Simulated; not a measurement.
# Preparing RbIO3 (R3m) as a host crystal

Aim: the runs on the perfect crystal RbIO3 (R3m) that a defect calculation needs first.

Program: an electronic-structure code. Level of theory: plane-wave PAW DFT, PBEsol; relaxation of the defect-free supercell from random displacements, a test of the host's stability. Results are calculated unless marked as measured.

### Step 1. Set-up

The cell holds 60 atoms: 12 Rb, 12 I and 36 O. Its edges and angles: a = 10.058 Å, b = 10.058 Å, c = 12.619 Å, α = 71.7°, β = 71.7°, γ = 65.8°.

### Step 2. Defect free supercell relaxed from displaced atoms

The input displaces the atoms at random before the relaxation, so that it can leave a symmetric saddle if there is one.

pristine.rattled/input.yaml reads:

```yaml
crystal:
  lattice:
    - [-3.1548727038, 5.4643998641, 7.8326512067]
    - [6.3097454075, 4.98e-08, 7.8326512414]
    - [6.3097454075, 10.9287996286, -6.95e-08]
  atoms:
    - { symbol: Rb, position: [0.2571768987, 0.2571768987, 0.3714115506] }
    - { symbol: Rb, position: [0.2571768987, 0.590510232, 0.0380782173] }
    - { symbol: Rb, position: [0.2571768987, 0.9238435654, 0.204744884] }
    - { symbol: Rb, position: [0.7571768987, 0.090510232, 0.2880782173] }
    - { symbol: Rb, position: [0.7571768987, 0.4238435654, 0.454744884] }
    - { symbol: Rb, position: [0.7571768987, 0.7571768987, 0.1214115506] }
    - { symbol: I, position: [0.0013752109, 0.0013752109, 0.4993123946] }
    - { symbol: I, position: [0.0013752109, 0.3347085442, 0.1659790612] }
    - { symbol: I, position: [0.0013752109, 0.6680418776, 0.3326457279] }
    - { symbol: I, position: [0.5013752109, 0.1680418776, 0.0826457279] }
    - { symbol: I, position: [0.5013752109, 0.5013752109, 0.2493123946] }
    - { symbol: I, position: [0.5013752109, 0.8347085442, 0.4159790612] }
    - { symbol: O, position: [0.2980787407, 0.260119853, 0.1104503516] }
    - { symbol: O, position: [0.2980787407, 0.5934531863, 0.2771170182] }
    - { symbol: O, position: [0.2980787407, 0.9267865196, 0.4437836849] }
    - { symbol: O, position: [0.7980787407, 0.0934531863, 0.0271170182] }
    - { symbol: O, position: [0.7980787407, 0.4267865196, 0.1937836849] }
    - { symbol: O, position: [0.7980787407, 0.760119853, 0.3604503516] }
    - { symbol: O, position: [0.0196095749, 0.2052556854, 0.304549102] }
    - { symbol: O, position: [0.0196095749, 0.5385890188, 0.4712157687] }
    - { symbol: O, position: [0.0196095749, 0.8719223521, 0.1378824354] }
    - { symbol: O, position: [0.5196095749, 0.0385890188, 0.2212157687] }
    - { symbol: O, position: [0.5196095749, 0.3719223521, 0.3878824354] }
    - { symbol: O, position: [0.5196095749, 0.7052556854, 0.054549102] }
    - { symbol: O, position: [0.0196095749, 0.2052556854, 0.0830182678] }
    - { symbol: O, position: [0.0196095749, 0.5385890188, 0.2496849345] }
    - { symbol: O, position: [0.0196095749, 0.8719223521, 0.4163516011] }
    - { symbol: O, position: [0.5196095749, 0.0385890188, -0.0003150655] }
    - { symbol: O, position: [0.5196095749, 0.3719223521, 0.1663516012] }
    - { symbol: O, position: [0.5196095749, 0.7052556854, 0.3330182678] }
    - { symbol: Rb, position: [0.2571768987, 0.2571768987, 0.8714115506] }
    - { symbol: Rb, position: [0.2571768987, 0.590510232, 0.5380782173] }
    - { symbol: Rb, position: [0.2571768987, 0.9238435654, 0.704744884] }
    - { symbol: Rb, position: [0.7571768987, 0.090510232, 0.7880782173] }
    - { symbol: Rb, position: [0.7571768987, 0.4238435654, 0.954744884] }
    - { symbol: Rb, position: [0.7571768987, 0.7571768987, 0.6214115506] }
    - { symbol: I, position: [0.0013752109, 0.0013752109, 0.9993123946] }
    - { symbol: I, position: [0.0013752109, 0.3347085442, 0.6659790612] }
    - { symbol: I, position: [0.0013752109, 0.6680418776, 0.8326457279] }
    - { symbol: I, position: [0.5013752109, 0.1680418776, 0.5826457279] }
    - { symbol: I, position: [0.5013752109, 0.5013752109, 0.7493123946] }
    - { symbol: I, position: [0.5013752109, 0.8347085442, 0.9159790612] }
    - { symbol: O, position: [0.2980787407, 0.260119853, 0.6104503516] }
    - { symbol: O, position: [0.2980787407, 0.5934531863, 0.7771170182] }
    - { symbol: O, position: [0.2980787407, 0.9267865196, 0.9437836849] }
    - { symbol: O, position: [0.7980787407, 0.0934531863, 0.5271170182] }
    - { symbol: O, position: [0.7980787407, 0.4267865196, 0.6937836849] }
    - { symbol: O, position: [0.7980787407, 0.760119853, 0.8604503516] }
    - { symbol: O, position: [0.0196095749, 0.2052556854, 0.804549102] }
    - { symbol: O, position: [0.0196095749, 0.5385890188, 0.9712157687] }
    - { symbol: O, position: [0.0196095749, 0.8719223521, 0.6378824354] }
    - { symbol: O, position: [0.5196095749, 0.0385890188, 0.7212157687] }
    - { symbol: O, position: [0.5196095749, 0.3719223521, 0.8878824354] }
    - { symbol: O, position: [0.5196095749, 0.7052556854, 0.554549102] }
    - { symbol: O, position: [0.0196095749, 0.2052556854, 0.5830182678] }
    - { symbol: O, position: [0.0196095749, 0.5385890188, 0.7496849345] }
    - { symbol: O, position: [0.0196095749, 0.8719223521, 0.9163516012] }
    - { symbol: O, position: [0.5196095749, 0.0385890188, 0.4996849345] }
    - { symbol: O, position: [0.5196095749, 0.3719223521, 0.6663516012] }
    - { symbol: O, position: [0.5196095749, 0.7052556854, 0.8330182678] }
basis:
  ecutwfc: 420
  xc_grid: 2
hamiltonian:
  xc: pbesol
kpoints:
  mp_grid: { grid: [1, 1, 1], shift: [0.25, 0.25, 0.25] }
scf:
  occupations: { method: fermi_dirac, width: 0.01 }
  max_iter: 80
output:
  forces: true
relax:
  f_tol: 0.01
  max_steps: 120
  random_displacement: { amplitude: 0.08, seed: 7565 }
checkpoint:
  write: "../pristine.rattled.run"
  compress: false
  write_wavefunctions: false
  write_every: 100000
```

Launch:

```
$ dft run input.yaml --threads 4 --pin off --max-ram 7536MiB --backend cpu --events-out ev --progress --plain --runs-dir out
```

Numbers of over 12 decimals in the logs are rounded to 6 here.

Output:

```text
[... repeated set-up lines and file paths are left out, and long positions are rounded to six places ...]
Engine: dft, aarch64-unknown-linux-gnu
Pseudopotentials: kind: paw
Pseudopotential: Rb, paw, valence charge 9, recommended cutoff 420 eV (normal), Rb.paw
Pseudopotential: I, paw, valence charge 17, recommended cutoff 420 eV (normal), I.paw
Pseudopotential: O, paw, valence charge 6, recommended cutoff 420 eV (normal), O.paw
Functional definition: PBEsol
  exchange = pbesol_x
  correlation = pbesol_c
Crystal: 60 atoms, lattice volume = 1080.247 Å³
Basis set: ecut = 420 eV, 21113 PW (Γ), exchange–correlation on 144×144×180 points (8 copies of the dense FFT grid, shifted against one another)
Bands: 324, of which v1, the nominal top of the filled ones, is band 264 counted from 1 (263 counted from 0)
Symmetry: 1 space group operations
k-points: 1
Non-local potential: Rb, projectors of the file, l = 0: 3, l = 1: 2, l = 2: 2
Non-local potential: I, projectors of the file, l = 0: 2, l = 1: 2, l = 2: 2, l = 3: 2
Non-local potential: O, projectors of the file, l = 0: 2, l = 1: 2, l = 2: 1
PAW form: soft (Blöchl's): semilocal exchange-correlation on the pseudo side does not see the compensation charge
PAW frozen core: Rb, regenerated for the run's functional, and the local potential with it (the file was generated under x = pbe(κ = 0.804, μ = 0.219515), c = pbe(β = 0.066725))
PAW frozen core: I, regenerated for the run's functional, and the local potential with it (the file was generated under x = pbe(κ = 0.804, μ = 0.219515), c = pbe(β = 0.066725))
PAW frozen core: O, regenerated for the run's functional, and the local potential with it (the file was generated under x = pbe(κ = 0.804, μ = 0.219515), c = pbe(β = 0.066725))
PAW one-centre angular grid: Rb, 110 points (default); XC on 64 Gauss nodes
PAW one-centre angular grid: I, 590 points (default); XC on 64 Gauss nodes
PAW one-centre angular grid: O, 110 points (default); XC on 64 Gauss nodes
Initial density: superposition of atomic densities (neutral atoms: chi_scale 0, normalization atom), corrected by the library's trained network
Initial wavefunctions: pseudopotential atomic-orbital guess
Functional: x = pbesol(κ = 0.804, μ = 0.123457), c = pbesol(β = 0.046)
SCF iter   1: F=—  HF=-147947.799569 eV  |F-HF|=—  |Δ(HF+E_count)|=         —  Δρ=1.25e-2  dr2=1.40e0  ethr=1.77e-3  ⟨swp⟩=7.0  Hψ=1645  notcnv=0  defer=26
preconditioner: auto → Resta (q_TF=auto, 2.421 Å⁻¹)  ε∞=3.7  [insulator: Δε(μ)=3.071 eV  Ē_g=13.441 eV  σ=0.010 eV  W_gap=1.00  n_scr=254 (ndim 8)  ℏωp=22.1 eV  f_vac=0.053  D(μ)=0.00/eV (n_scr^D=0)  ε∞_Penn≈3.7]
SCF iter   2: F=—  HF=-147947.459539 eV  |F-HF|=—  |Δ(HF+E_count)|=   3.40e-1  Δρ=3.16e-3  dr2=6.40e-2  ethr=2.66e-4  ⟨swp⟩=3.0  Hψ=558  notcnv=0  defer=55
SCF iter   3: F=—  HF=-147947.449362 eV  |F-HF|=—  |Δ(HF+E_count)|=   1.02e-2  Δρ=1.14e-3  dr2=9.80e-3  ethr=1.21e-5  ⟨swp⟩=3.0  Hψ=470  notcnv=0  defer=55
SCF iter   4: F=—  HF=-147947.452579 eV  |F-HF|=—  |Δ(HF+E_count)|=   3.22e-3  Δρ=7.81e-4  dr2=6.23e-3  ethr=1.86e-6  ⟨swp⟩=4.0  Hψ=471  notcnv=0  defer=55
SCF iter   5: F=—  HF=-147947.451964 eV  |F-HF|=—  |Δ(HF+E_count)|=   6.15e-4  Δρ=1.70e-4  dr2=2.78e-4  ethr=1.18e-6  ⟨swp⟩=3.0  Hψ=433  notcnv=0  defer=55
SCF iter   6: F=—  HF=-147947.451536 eV  |F-HF|=—  |Δ(HF+E_count)|=   4.28e-4  Δρ=1.36e-4  dr2=1.99e-4  ethr=5.27e-8  ⟨swp⟩=2.0  Hψ=577  notcnv=0  defer=55
SCF iter   7: F=—  HF=-147947.451522 eV  |F-HF|=—  |Δ(HF+E_count)|=   1.42e-5  Δρ=3.06e-5  dr2=8.85e-6  ethr=3.78e-8  ⟨swp⟩=2.0  Hψ=451  notcnv=0  defer=55
SCF iter   8: F=—  HF=-147947.451526 eV  |F-HF|=—  |Δ(HF+E_count)|=   4.04e-6  Δρ=1.92e-5  dr2=3.87e-6  ethr=4.73e-10  ⟨swp⟩=4.0  Hψ=1060  notcnv=0
SCF iter   9: F=-147947.451526 eV  HF=-147947.451526 eV  |F-HF|=2.57e-7  |Δ(HF+E_count)|=   5.45e-7  Δρ=6.65e-6  dr2=4.88e-7  ethr=4.73e-10  ⟨swp⟩=4.0  Hψ=959  notcnv=0
SCF 1 converged in 9 iterations: F = -147947.451526 eV  dr2 = 4.88e-7
  greatest PAW one-centre occupation: 1.000 electrons in one spin orbital (limit 2), on the I atom at site 41 (counted from 0), in its partial waves of l = 2
relax step   1: F+E_penalty+E_count = -147947.45152612 eV  Δ(F+E_penalty+E_count) = +0.000e0 eV  max|allowed force component| = 3.852e0 eV/Å  Δτ_max = 0.0000 Å  (9 SCF iters, dr2 threshold 2.50e-6 eV, accepted)
[... the SCF cycles and remarks between the steps are left out from here to the last step ...]
relax step   2: F+E_penalty+E_count = -147949.10709644 eV  Δ(F+E_penalty+E_count) = -1.656e0 eV  max|allowed force component| = 1.121e0 eV/Å  Δτ_max = 0.1929 Å  (8 SCF iters, dr2 threshold 1.00e-4 eV, accepted)
relax step   3: F+E_penalty+E_count = -147949.88840734 eV  Δ(F+E_penalty+E_count) = -7.813e-1 eV  max|allowed force component| = 9.194e-2 eV/Å  Δτ_max = 0.1403 Å  (8 SCF iters, dr2 threshold 7.85e-5 eV, accepted)
relax step   4: F+E_penalty+E_count = -147949.89463840 eV  Δ(F+E_penalty+E_count) = -6.231e-3 eV  max|allowed force component| = 6.627e-2 eV/Å  Δτ_max = 0.0362 Å  (8 SCF iters, dr2 threshold 5.28e-7 eV, accepted)
relax step   5: F+E_penalty+E_count = -147949.89951082 eV  Δ(F+E_penalty+E_count) = -4.872e-3 eV  max|allowed force component| = 2.496e-2 eV/Å  Δτ_max = 0.0127 Å  (8 SCF iters, dr2 threshold 2.75e-7 eV, accepted)
relax step   6: F+E_penalty+E_count = -147949.90016527 eV  Δ(F+E_penalty+E_count) = -6.545e-4 eV  max|allowed force component| = 1.207e-2 eV/Å  Δτ_max = 0.0058 Å  (8 SCF iters, accepted)
SCF iter   1: F=—  HF=-147949.901384 eV  |F-HF|=—  |Δ(HF+E_count)|=         —  Δρ=5.06e-4  dr2=1.06e-3  ethr=2.93e-6  ⟨swp⟩=3.0  Hψ=583  notcnv=0  defer=55
SCF iter   2: F=—  HF=-147949.901230 eV  |F-HF|=—  |Δ(HF+E_count)|=   1.54e-4  Δρ=2.63e-4  dr2=2.81e-4  ethr=2.00e-7  ⟨swp⟩=2.0  Hψ=549  notcnv=0  defer=55
SCF iter   3: F=—  HF=-147949.901223 eV  |F-HF|=—  |Δ(HF+E_count)|=   6.69e-6  Δρ=1.26e-4  dr2=1.53e-4  ethr=5.32e-8  ⟨swp⟩=2.0  Hψ=448  notcnv=0  defer=55
SCF iter   4: F=—  HF=-147949.901176 eV  |F-HF|=—  |Δ(HF+E_count)|=   4.73e-5  Δρ=1.91e-5  dr2=4.23e-6  ethr=2.90e-8  ⟨swp⟩=2.0  Hψ=376  notcnv=0  defer=55
SCF iter   5: F=—  HF=-147949.900534 eV  |F-HF|=—  |Δ(HF+E_count)|=   6.42e-4  Δρ=1.02e-5  dr2=1.01e-6  ethr=8.02e-10  ⟨swp⟩=2.0  Hψ=461  notcnv=0  defer=55
SCF iter   6: F=—  HF=-147949.900534 eV  |F-HF|=—  |Δ(HF+E_count)|=   6.27e-8  Δρ=5.42e-6  dr2=2.85e-7  ethr=1.92e-10  ⟨swp⟩=2.0  Hψ=458  notcnv=0  defer=55
SCF iter   7: F=-147949.900534 eV  HF=-147949.900534 eV  |F-HF|=8.64e-9  |Δ(HF+E_count)|=   3.64e-8  Δρ=1.98e-6  dr2=3.99e-8  ethr=1.89e-11  ⟨swp⟩=4.0  Hψ=972  notcnv=0
SCF 7 converged in 7 iterations: F = -147949.900534 eV  dr2 = 3.99e-8
relax step   7: F+E_penalty+E_count = -147949.90053366 eV  Δ(F+E_penalty+E_count) = -3.684e-4 eV  max|allowed force component| = 7.887e-3 eV/Å  Δτ_max = 0.0061 Å  (7 SCF iters, accepted)
SCF converged after 7 iterations
Free energy (F): -147949.900534 eV
Harris-Foulkes:  -147949.900534 eV  (|F-HF|=8.64e-9)
Internal energy: -147949.900534 eV  (E = F + TS)
E sigma→0 (E₀):  -147949.900534 eV
Fermi energy:    6.970546 eV
--- Per-component energies (eV) ---
  E_band       = -5939.813248
  E_kinetic    = 10890.145339
  E_local      = -46408.357075  (includes V_loc(G=0)·N_el)
  E_nonlocal   = 2759.002273
  E_hartree    = 20034.144270
  E_xc         = -5707.703026
  E_vxc        = -6551.521282  (∫ρ·V_xc dr)
  E_paw        = -93126.217345  (= ΣΔE_a)
  E_vpaw       = -6697.463325  (= ΣTr[D̂ρ^β])
  E_aug_tail   = 0.089745  (compensation charges beyond the density's cutoff)
  E_ewald      = -36398.704833
  E_core_change = 7.700118  (= ΣΔE_core)
  E_smearing   = -0.000000  (= −TS)
  E_closure    = -0.000000  (closes the sum)
  Σ components = -147949.900534   (vs F -147949.900534, Δ=0.00e0)
--- Forces (eV/Å), atoms counted from 1 ---
  atom   1  Rb     0.00018464     0.00073263     0.00090308
  atom   2  Rb     0.00153476    -0.00075266     0.00052732
  atom   3  Rb     0.00166155    -0.00069595     0.00075388
  atom   4  Rb     0.00044446     0.00063569    -0.00108161
  atom   5  Rb    -0.00006678     0.00023825     0.00019568
  atom   6  Rb    -0.00114942     0.00187580     0.00205819
  atom   7  I     -0.00069555    -0.00256901    -0.00485030
  atom   8  I     -0.00453055    -0.00110958     0.00164225
  atom   9  I      0.00212670     0.00160296    -0.00064474
  atom  10  I     -0.00133074     0.00056986     0.00150626
  atom  11  I      0.00354654     0.00322096     0.00123170
  atom  12  I      0.00528789    -0.00134866     0.00079211
  atom  13  O      0.00342875     0.00098442    -0.00108005
  atom  14  O     -0.00259246    -0.00240393    -0.00221632
  atom  15  O     -0.00145478     0.00076647     0.00249701
  atom  16  O     -0.00266609    -0.00016859     0.00111046
  atom  17  O      0.00120333    -0.00056531    -0.00216697
  atom  18  O      0.00027981     0.00101588     0.00009178
  atom  19  O      0.00050037    -0.00322561     0.00091180
  atom  20  O     -0.00231177    -0.00139103     0.00150278
  atom  21  O      0.00114152    -0.00203234     0.00076488
  atom  22  O     -0.00141910    -0.00138506     0.00219030
  atom  23  O      0.00106317    -0.00026083     0.00271766
  atom  24  O     -0.00163657     0.00076797     0.00056660
  atom  25  O      0.00128219     0.00148588     0.00202310
  atom  26  O      0.00222054    -0.00000070    -0.00239503
  atom  27  O     -0.00240378     0.00126762     0.00194905
  atom  28  O      0.00034705     0.00013996    -0.00270225
  atom  29  O     -0.00275980     0.00116672    -0.00197517
  atom  30  O      0.00088342    -0.00146662    -0.00020792
  atom  31  Rb    -0.00043001    -0.00109840    -0.00026166
  atom  32  Rb    -0.00052177     0.00014445    -0.00035680
  atom  33  Rb    -0.00071444    -0.00027008     0.00124028
  atom  34  Rb     0.00153612    -0.00049585     0.00005324
  atom  35  Rb    -0.00045907    -0.00047653    -0.00053609
  atom  36  Rb     0.00027621     0.00054525    -0.00031945
  atom  37  I      0.00350454     0.00438018     0.00021250
  atom  38  I      0.00627287     0.00280156     0.00174862
  atom  39  I     -0.00472254     0.00193562    -0.00392033
  atom  40  I     -0.00435892    -0.00310176    -0.00548893
[...]
atom  49  O     -0.00279684     0.00034517     0.00128214
  atom  50  O      0.00189936     0.00119834     0.00100173
  atom  51  O     -0.00044272     0.00196230     0.00453219
  atom  52  O      0.00275826     0.00011657     0.00136662
  atom  53  O      0.00203502    -0.00295594     0.00551404
  atom  54  O     -0.00079009    -0.00011930    -0.00321151
  atom  55  O     -0.00164064    -0.00363942    -0.00132484
  atom  56  O      0.00089918    -0.00005980     0.00051679
  atom  57  O     -0.00225917    -0.00088338    -0.00291671
  atom  58  O      0.00138148     0.00162295     0.00129801
  atom  59  O     -0.00059368     0.00065357     0.00051762
  atom  60  O     -0.00063473    -0.00295882    -0.00038150
  max |Σ_I F_I| component: 8.25e-5 eV/Å
--- Relaxed structure (7 steps of the walk, 7 accepted, 0 SCFs on fresh bases) ---
  F+E_penalty+E_count = -147949.90053366 eV   max|allowed force component| = 7.887e-3 eV/Å
  atoms:
    - { symbol: Rb, position: [0.255992, 0.256371, 0.372075] }
    - { symbol: Rb, position: [0.256103, 0.589802, 0.038582] }
    - { symbol: Rb, position: [0.255895, 0.923156, 0.205446] }
    - { symbol: Rb, position: [0.755911, 0.089963, 0.288580] }
    - { symbol: Rb, position: [0.755837, 0.423384, 0.455319] }
    - { symbol: Rb, position: [0.755725, 0.756612, 0.122048] }
    - { symbol: I, position: [-0.000254, 0.000892, 0.499916] }
    - { symbol: I, position: [2.08395481415824e-6, 0.333933, 0.166662] }
    - { symbol: I, position: [7.476970087810786e-5, 0.667277, 0.333122] }
    - { symbol: I, position: [0.499950, 0.167322, 0.083182] }
    - { symbol: I, position: [0.499820, 0.500776, 0.249950] }
    - { symbol: I, position: [0.500128, 0.833824, 0.416662] }
    - { symbol: O, position: [0.296533, 0.258339, 0.111434] }
    - { symbol: O, position: [0.296453, 0.592309, 0.278868] }
    - { symbol: O, position: [0.296644, 0.924580, 0.445367] }
    - { symbol: O, position: [0.796530, 0.091786, 0.028816] }
    - { symbol: O, position: [0.796602, 0.425216, 0.195244] }
    - { symbol: O, position: [0.796636, 0.758347, 0.361316] }
    - { symbol: O, position: [0.019717, 0.204897, 0.305737] }
    - { symbol: O, position: [0.019290, 0.538293, 0.472279] }
    - { symbol: O, position: [0.019946, 0.871265, 0.138803] }
    - { symbol: O, position: [0.519186, 0.038295, 0.222313] }
    - { symbol: O, position: [0.519479, 0.371211, 0.388810] }
    - { symbol: O, position: [0.518916, 0.705460, 0.055961] }
    - { symbol: O, position: [0.017650, 0.203633, 0.084699] }
    - { symbol: O, position: [0.018556, 0.536887, 0.250924] }
    - { symbol: O, position: [0.017079, 0.870942, 0.417772] }
    - { symbol: O, position: [0.518323, 0.037031, 0.000945] }
    - { symbol: O, position: [0.517124, 0.371124, 0.167550] }
    - { symbol: O, position: [0.518206, 0.703285, 0.334757] }
    - { symbol: Rb, position: [0.255922, 0.256656, 0.872069] }
    - { symbol: Rb, position: [0.255703, 0.590006, 0.538699] }
    - { symbol: Rb, position: [0.255776, 0.923353, 0.705403] }
    - { symbol: Rb, position: [0.756002, 0.089875, 0.788664] }
    - { symbol: Rb, position: [0.755775, 0.423339, 0.955358] }
    - { symbol: Rb, position: [0.756072, 0.756533, 0.622027] }
    - { symbol: I, position: [-2.308781673985682e-5, 0.000700, 0.999920] }
    - { symbol: I, position: [-2.7085547287419853e-5, 0.333939, 0.666646] }
    - { symbol: I, position: [-5.48647216394027e-5, 0.667343, 0.833301] }
    - { symbol: I, position: [0.500077, 0.167283, 0.583230] }
    - { symbol: I, position: [0.499870, 0.500835, 0.749790] }
    - { symbol: I, position: [0.499986, 0.834098, 0.916649] }
    - { symbol: O, position: [0.296605, 0.258089, 0.612088] }
    - { symbol: O, position: [0.296503, 0.592375, 0.778246] }
    - { symbol: O, position: [0.296606, 0.925627, 0.944642] }
    - { symbol: O, position: [0.796427, 0.092798, 0.528256] }
    - { symbol: O, position: [0.796551, 0.425051, 0.695027] }
    - { symbol: O, position: [0.796496, 0.758158, 0.862276] }
    - { symbol: O, position: [0.019245, 0.205163, 0.805852] }
    - { symbol: O, position: [0.019961, 0.537951, 0.972181] }
    - { symbol: O, position: [0.018758, 0.871673, 0.638999] }
    - { symbol: O, position: [0.520125, 0.037885, 0.722112] }
    - { symbol: O, position: [0.519251, 0.371405, 0.888771] }
    - { symbol: O, position: [0.520048, 0.704973, 0.555753] }
    - { symbol: O, position: [0.018180, 0.203397, 0.584702] }
    - { symbol: O, position: [0.017778, 0.537280, 0.751053] }
    - { symbol: O, position: [0.017668, 0.870761, 0.917634] }
    - { symbol: O, position: [0.517985, 0.037183, 0.500976] }
    - { symbol: O, position: [0.517475, 0.370942, 0.667493] }
    - { symbol: O, position: [0.518077, 0.703415, 0.834864] }
```

It took 6.3 min on 4 threads of Arm Neoverse N1, shared host; peak memory 2 GiB; 14 min of CPU time.

Relaxation path:

| step | energy less that of the first step (eV) | largest force component (eV/Å) |
| --- | --- | --- |
| 1 | 0.0000 | 3.8517 |
| 2 | -1.6556 | 1.1210 |
| 3 | -2.4369 | 0.0919 |
| 4 | -2.4431 | 0.0663 |
| 5 | -2.4480 | 0.0250 |
| 6 | -2.4486 | 0.0121 |
| 7 | -2.4490 | 0.0079 |

The atoms that moved most (Å, from the sites as typed, ahead of the random displacement, the mean shift of all atoms taken out):

| atom | dx | dy | dz | length |
| --- | --- | --- | --- | --- |
| O54 | 0.000 | 0.011 | 0.018 | 0.021 |
| O52 | -0.005 | 0.008 | 0.015 | 0.018 |
| O19 | 0.001 | 0.009 | 0.015 | 0.017 |
| O50 | -0.003 | 0.008 | 0.015 | 0.017 |
| O24 | 0.008 | 0.007 | 0.013 | 0.017 |
| O21 | -0.004 | 0.007 | 0.014 | 0.017 |
| O49 | 0.004 | 0.008 | 0.013 | 0.016 |
| O20 | 0.001 | 0.005 | 0.012 | 0.013 |

The relaxation ends 41 meV an atom lower than the displaced start, with a largest force component of 0.0079 eV/Å.

### Step 3. Outcome

```yaml
symmetric_supercell_less_the_displaced_and_relaxed_one: 0.000 eV
```

The energy fell by 2.449 eV from the randomly displaced start; against the sites as typed, O54 ends farthest off, by 0.02 Å, once the mean shift is taken out. The displaced cell ends within 0.01 eV of the symmetric one, so no lower structure shows in this supercell. All at zero temperature.

[Logs are printed without paths, hosts, clocks, repeated set-up lines and the standing remarks that a program may print on its own settings, such as how far it seeks lower states.]

[Hosts, paths, dates, database ids (printed as entryN), source tags and the programs' standing remarks are cut or masked in the printed files.]

[Runs of the host that timed out are not shown.]

[For some hosts the program warned that the k-mesh of the response run may be too coarse for force constants and the static dielectric constant; such warnings are not always shown.]
